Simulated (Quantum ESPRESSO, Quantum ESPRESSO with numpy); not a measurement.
# Calculated records

```xyz
3
Lattice="0.000 3.764 3.764 3.764 0.000 3.764 3.764 3.764 0.000" Properties=species:S:1:pos:R:3 pbc="T T T" subject="Ca2Pb: band edges, effective masses and transport" method="DFT PBEsol, scalar-relativistic, plane waves, PseudoDojo stringent norm-conserving pseudopotentials" program="Quantum ESPRESSO 7.5 and Quantum ESPRESSO with numpy post-processing" settings_of_one_run="cutoff 88 Ry, 6×6×6 k-mesh, fixed occupations, SCF threshold 1.00e-11 Ry" cost="8 runs, 7 min in all on 4 MPI ranks of Arm Neoverse V2, shared host (the runs of this entry)" notes="Semilocal functionals usually give gaps that are too small, and light masses that are too light along with them. Spin–orbit coupling is left out, which can shift and split bands of the heavier elements." gap="0.622 eV, indirect" valence_band_maximum="L" conduction_band_minimum="X" electron_masses_m="0.317, 0.317, 0.524" electron_valleys="3" hole_valleys="4" hole_masses_along_100_from_the_top_branch_down_m="30.4, 0.343" hole_masses_along_111_from_the_top_branch_down_m="9.35, 0.274" seebeck_coefficient_at_300_k_n_type_1e19_cm_minus3_x_y_z="-278, -278, -278 µV/K" seebeck_coefficient_at_300_k_p_type_1e19_cm_minus3_x_y_z="660, 660, 660 µV/K"
Ca    5.646    5.646    5.646
Ca    1.882    1.882    1.882
Pb    0.000    0.000    0.000
```

[Launcher and loader lines and one remark on files are left out of these logs.]

[Logs are printed without paths, hosts, clocks, repeated set-up lines and the standing remarks that a program may print on its own settings, such as how far it seeks lower states.]

[Hosts, paths, dates, database ids (printed as entryN), source tags and the programs' standing remarks are cut or masked in the printed files.]
